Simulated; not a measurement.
# Al2O3 (R-3c): Pt_Al, q = 0, part 2 of 2

How does the lattice of Al2O3 (R-3c) respond to Pt_Al at charge 0, and which states lie at the filling edge? The model is a cell of 80 host atoms with 1 Al taken out and 1 Pt put in.

Plane-wave PAW DFT, PBEsol; relaxation and single points of a defect supercell.

So far: The starting structure; Relaxation, PBEsol.

**3. Single point on the relaxed structure**

Level of this step: plane-wave PAW DFT, PBEsol; single point of a neutral defect supercell on the structure relaxed with PBEsol; PAW set soft_1.

Defect states can disperse in a cell of this size, so the energy is taken again at a 2×2×2 shifted mesh, on the relaxed structure. This run also reports how far each state near the gap is spread, and the spin density at the nuclei.

The sampling is now a 2×2×2 shifted mesh.

q0_M1.point/input.yaml

```yaml
crystal:
  checkpoint: "../q0_M1.relax.run"
  host: checkpoint
basis:
  ecutwfc: 420
  xc_grid: 2
hamiltonian:
  xc: pbesol
  pseudopotentials: { kind: paw, paw: { folder: soft_1 }, xc_functional: pbe }
kpoints:
  mp_grid: { grid: [2, 2, 2], shift: [0.5, 0.5, 0.5] }
magnetization:
  spin_polarized: true
  initial_magnetization: 1
  spin_locking: { lock_magnetization: hard }
scf:
  occupations: { method: fermi_dirac, width: 0.01 }
  max_iter: 80
output:
  forces: true
  eigenvalues: true
  charged_corrections:
    epsilon: [3.29, 3.29, 3.26]
    static_epsilon: [9.66, 9.66, 11.75]
    defect_position: [0.426023, 0.426023, 0.426023]
  eigenstates: { localisation: true }
  populations: true
  efg: {}
checkpoint:
  read: "../q0_M1.relax.run"
  write: "../q0_M1.point.run"
  compress: false
  write_wavefunctions: false
  write_every: 100000
```

Command:

```
$ dft run input.yaml --threads 4 --pin off --max-ram 7536MiB --backend cpu --events-out ev --progress --plain --runs-dir out
```

Numbers of over 12 decimals in the logs are rounded to 6 here.

Output:

```text
[...]
crystal.checkpoint: the structure is that of <dir>, a `relax` run, at its step 9: its result, under pbesol at a charge of 0 e; 80 atoms read, 0 with a starting moment; crystal.structure_sha256 for this input is
Pt: output.efg is read without spin–orbit coupling, which moves field gradients at and beside such atoms by some per cent and up to a factor of two; PAW files take it under magnetization.noncollinear and magnetization.spin_orbit
[...]
Crystal: 80 atoms, lattice volume = 684.717 Å³
Basis set: ecut = 420 eV, 13355 PW (Γ), exchange–correlation on 144×144×144 points (8 copies of the dense FFT grid, shifted against one another)
Bands: 280, of which v1, the nominal top of the filled ones, is band 200 counted from 1 (199 counted from 0)
Symmetry: 1 space group operations
[...]
k-points: 4 of 8 (time reversal used)
[...]
Stability of the state it starts from, as read at its close in the collinear treatment: not read negative (Ritz values of 1 − χ₀K, real part plus size of imaginary part, from 0.98 to 1.1, by its mixing steps under no symmetry); [...]
Starting moments: Σ|m| = 1 μB on 80 of 80 sites; this step starts from the density that it was given
[...]
iter 1 solved again at ethr=1.82e-7 eV; its pass at ethr=3.10e-3 eV (dr2=7.25e-4 eV) is discarded
[...]
SCF iter   6: F=-55683.021199 eV  HF=-55683.021199 eV  |F-HF|=1.51e-8  |Δ(HF+E_count)|=   9.84e-8  Δρ=1.49e-6 (↑1.44e-6 ↓1.49e-6)  dr2=4.94e-8  dr2_m=2.72e-10  M=1.000 μB ∫|m|=1.065 μB  ethr=2.51e-11  ⟨swp⟩=8.5  Hψ=8199  notcnv=0
SCF 1 converged in 6 iterations: F = -55683.021199 eV  dr2 = 4.94e-8
[...]
SCF converged after 6 iterations
[...]
Magnetization: 1.0000 μB (200.0000 up, 199.0000 down)
Absolute magnetization: 1.0652 μB (∫|ρ↑−ρ↓|, with the PAW one-centre terms)
[...]
Per-site moments (μB) at R_I (Å): [(-0.000507898, 0.760085), (0.464638, 0.824994), (3.439375689541963e-5, 0.765638), [... 77 left out ...]
Free energy (F): -55683.021199 eV
[...]
Internal energy: -55683.021199 eV  (E = F + TS)
E sigma→0 (E₀):  -55683.021199 eV
Fermi energy:    11.470355 (↑ 11.480013, ↓ 10.364494) eV
[...]
--- Forces (eV/Å), atoms counted from 1 ---
  atom   1  Al     0.00074262    -0.00182891     0.00014301
  atom   2  Pt    -0.00215633    -0.01822187    -0.01377768
  [... 15 atoms left out ...]
  atom  18  O      0.00167238     0.01083222     0.00046802
  [... 1 atom left out ...]
  atom  20  O     -0.01499538     0.00445308     0.01110650
  [... 4 atoms left out ...]
  atom  25  O      0.00286101    -0.00680947     0.01559017
  atom  26  O      0.01360364     0.00670735     0.00740253
  [... 6 atoms left out ...]
  atom  33  Al     0.00634188     0.00009340     0.00959149
  [... 13 atoms left out ...]
  atom  47  O     -0.00414018     0.00804685    -0.00819849
  [... 1 atom left out ...]
  atom  49  O      0.00416150    -0.01366303    -0.00348043
  [... 3 atoms left out ...]
  atom  53  Al    -0.00686041     0.00397351     0.00553060
  [... 27 atoms left out ...]
  max |Σ_I F_I| component: 4.75e-5 eV/Å
--- PAW observables at the nuclei: V_zz in 10²¹ V/m², potentials from the cell's mean, atoms counted from 1 ---
  atom   1  Al V_zz =    +1.345437   η = 0.2248   by run symmetry: allowed
            electrostatic potential = -1231.695908 V   contact ρ = 10081.786547 e/Å³   contact ρ_s (e/Å³): all electrons -0.022955, valence -0.023195
  atom   2  Pt V_zz =   -30.356363   η = 0.0177   by run symmetry: allowed
[...]
atom  18  O  V_zz =    +6.919290   η = 0.7631   by run symmetry: allowed
[...]
atom  20  O  V_zz =    +8.158834   η = 0.5919   by run symmetry: allowed
[...]
atom  25  O  V_zz =    -3.633904   η = 0.3933   by run symmetry: allowed
[...]
atom  26  O  V_zz =    +8.123604   η = 0.6147   by run symmetry: allowed
[...]
atom  33  Al V_zz =    +0.517685   η = 0.8463   by run symmetry: allowed
[...]
atom  47  O  V_zz =    +6.858223   η = 0.7408   by run symmetry: allowed
[...]
atom  49  O  V_zz =    -4.176113   η = 0.6857   by run symmetry: allowed
[...]
atom  53  Al V_zz =    -0.717782   η = 0.7664   by run symmetry: allowed
[...]
--- Band table (eV; the first three rows and the last of 8) ---
[...]
[... further k-points left out ...]
--- Löwdin populations: 80 sites ---
  site symbol       q [e]    m [muB]
     0     Al      1.7811    -0.0030
     1     Pt     16.7439     0.5516
  [... 15 atoms left out ...]
    17      O      6.7101     0.0243
  [... 1 atom left out ...]
    19      O      6.7187     0.0203
  [... 4 atoms left out ...]
    24      O      6.7612     0.1682
    25      O      6.7200     0.0198
  [... 6 atoms left out ...]
    32     Al      1.7724    -0.0030
  [... 13 atoms left out ...]
    46      O      6.7100     0.0216
  [... 1 atom left out ...]
    48      O      6.7778     0.1663
  [... 3 atoms left out ...]
    52     Al      1.7724    -0.0025
  [... 27 atoms left out ...]
  spilling = 0.007713 (of n_electrons = 399.000000)
```

Wall time 2.1 min (4 threads of Arm Neoverse V1, shared host); peak memory 4.1 GiB; 8.4 min of CPU time.

In the SCF lines HF is the Harris–Foulkes energy and dr2 the Hartree energy of the density residual, in eV; the loop may stop once dr2 is under the threshold and the program's other checks hold. Hψ counts applications of the Hamiltonian.

Under PBEsol at a 2×2×2 shifted mesh the largest force component on this structure is 0.02 eV/Å.

From eigenstates.tsv, first k-point; energies on the run's zero. The participation number counts the atoms that a state is spread over, of 80; bands count from 0.

```
spin  band  energy (eV)  occupation  participation  largest share on  share
down   193        7.704        1.00           35.2               O25   0.08
down   194        7.775        1.00           50.0               O79   0.03
down   195        7.899        1.00           18.2               O49   0.13
down   196        8.687        1.00            3.0               Pt2   0.56
down   197        8.740        1.00            3.0               Pt2   0.57
down   198        8.853        1.00            2.9               Pt2   0.57
down   199       11.867        0.00            3.0               Pt2   0.53
down   200       12.089        0.00            3.3               Pt2   0.52
down   201       14.175        0.00           77.4               Pt2   0.02
down   202       15.641        0.00           73.5               Pt2   0.03
down   203       16.596        0.00           30.2               Pt2   0.12
  up   194        7.768        1.00           49.4               O58   0.03
  up   195        7.824        1.00           34.5               O80   0.08
  up   196        8.517        1.00            3.3               Pt2   0.53
  up   197        8.569        1.00            3.2               Pt2   0.54
  up   198        8.680        1.00            3.1               Pt2   0.54
  up   199       11.091        1.00            3.3               Pt2   0.50
  up   200       11.886        0.00            3.3               Pt2   0.51
  up   201       14.160        0.00           76.7               Pt2   0.03
  up   202       15.622        0.00           71.4               Pt2   0.03
  up   203       16.537        0.00           26.2               Pt2   0.14
  up   204       16.747        0.00           62.6               Al1   0.03
```

Under PBEsol at the first k-point of a 2×2×2 shifted mesh, the highest filled state is spin up, spread over 3 of 80 atoms, and the lowest empty one, 0.78 eV above it, is spin down, spread over 3 of 80 atoms.

Valence electrons by atom (Löwdin), nearest atoms first, with the excess over far atoms of the same element, which can also hold differences between inequivalent host sites (the log counts sites from 0):

```
atom  distance from the centre (Å)  electrons  excess
 Pt2                          0.03     16.744       -
 O20                          1.99      6.719  -0.056
 O26                          2.01      6.720  -0.054
 O18                          2.04      6.710  -0.064
 O47                          2.06      6.710  -0.064
 O49                          2.11      6.778   0.003
 O25                          2.24      6.761  -0.013
 Al1                          2.70      1.781   0.036
```

The largest moments in the atoms' spheres: Pt2 0.46, O25 0.14, O49 0.13, O18 0.02, O47 0.02, O20 0.01 μB.

Isotropic hyperfine couplings from the contact spin densities (Fermi contact term with core polarisation, no dipolar part), the largest:

```
atom  isotope  distance from the centre (Å)  contact spin density (e/Å³)  A (MHz)
 Pt2    195Pt                          0.03                        -2.21   -320.1
 O49      17O                          2.11                        0.988    -88.8
 O25      17O                          2.24                        0.946    -85.0
 O18      17O                          2.04                        0.186    -16.7
 O47      17O                          2.06                        0.152    -13.6
 O26      17O                          2.01                        0.113    -10.2
 O20      17O                          1.99                        0.110     -9.9
 O80      17O                          4.24                       0.0760     -6.8
Al33     27Al                          2.83                      -0.0325     -5.6
 O66      17O                          4.76                       0.0585     -5.3
```

From the caveats of place-levels on the PBEsol run of this state at a 2×2×2 shifted mesh, each cut to its opening words:

- charge 0 (1 μB): its displacements don't fall off away from the defect: farther atoms stand 0.01 Å off the host's places

**4. Outcome**

```json
{
  "charge": "0",
  "total moment": "1.00 μB, locked in the input",
  "energy gained in the first finished relaxation of this state as set up": "4.08 eV, from the randomly displaced start",
  "largest displacement from the ideal sites": "0.27 Å",
  "neighbours of Pt2": "O 2.00, O 2.00, O 2.04, O 2.04, O 2.14, O 2.21 Å",
  "move of Pt2 off its site": "0.03 Å",
  "highest filled state at the first k-point": "spin up, spread over 3 of 80 atoms",
  "lowest empty state at the first k-point": "0.78 eV above it, spin down, spread over 3 of 80 atoms",
  "largest moment in an atom's sphere": "0.46 μB on Pt2",
  "largest contact hyperfine coupling": "-320 MHz (195Pt, Pt2)"
}
```

In words: At charge 0 the cell relaxes by 4.08 eV from its start (a figure that depends in part on that start) in its first finished relaxation; after the last one (PBEsol) atoms stand up to 0.27 Å from the ideal sites; at the first k-point the highest filled state is spread over 3 of 80 atoms and the lowest empty one lies 0.78 eV above it. place-levels (PBEsol) holds charge 0 at 1 μB, and puts (+1/0) at 3.23 eV and (0/−1) at 3.99 eV above the valence top, with a gap of 6.04 eV. The energy fell by 4.083 eV from the randomly displaced start; against the sites as typed, O25 ends farthest off, by 0.27 Å, once the mean shift is taken out. Limits: PBEsol makes the gap too small and tends to spread out bound carriers; spin–orbit coupling, which can matter with heavy atoms, is left out.

[Logs are printed without paths, hosts, clocks, repeated set-up lines and the standing remarks that a program may print on its own settings, such as how far it seeks lower states.]

[Hosts, paths, dates, database ids (printed as entryN), source tags and the programs' standing remarks are cut or masked in the printed files.]

[A defect's name tells the site on which it was built; relaxed atoms can leave that site.]

[For some hosts the program warned that the k-mesh of the response run may be too coarse for force constants and the static dielectric constant; such warnings are not shown here.]
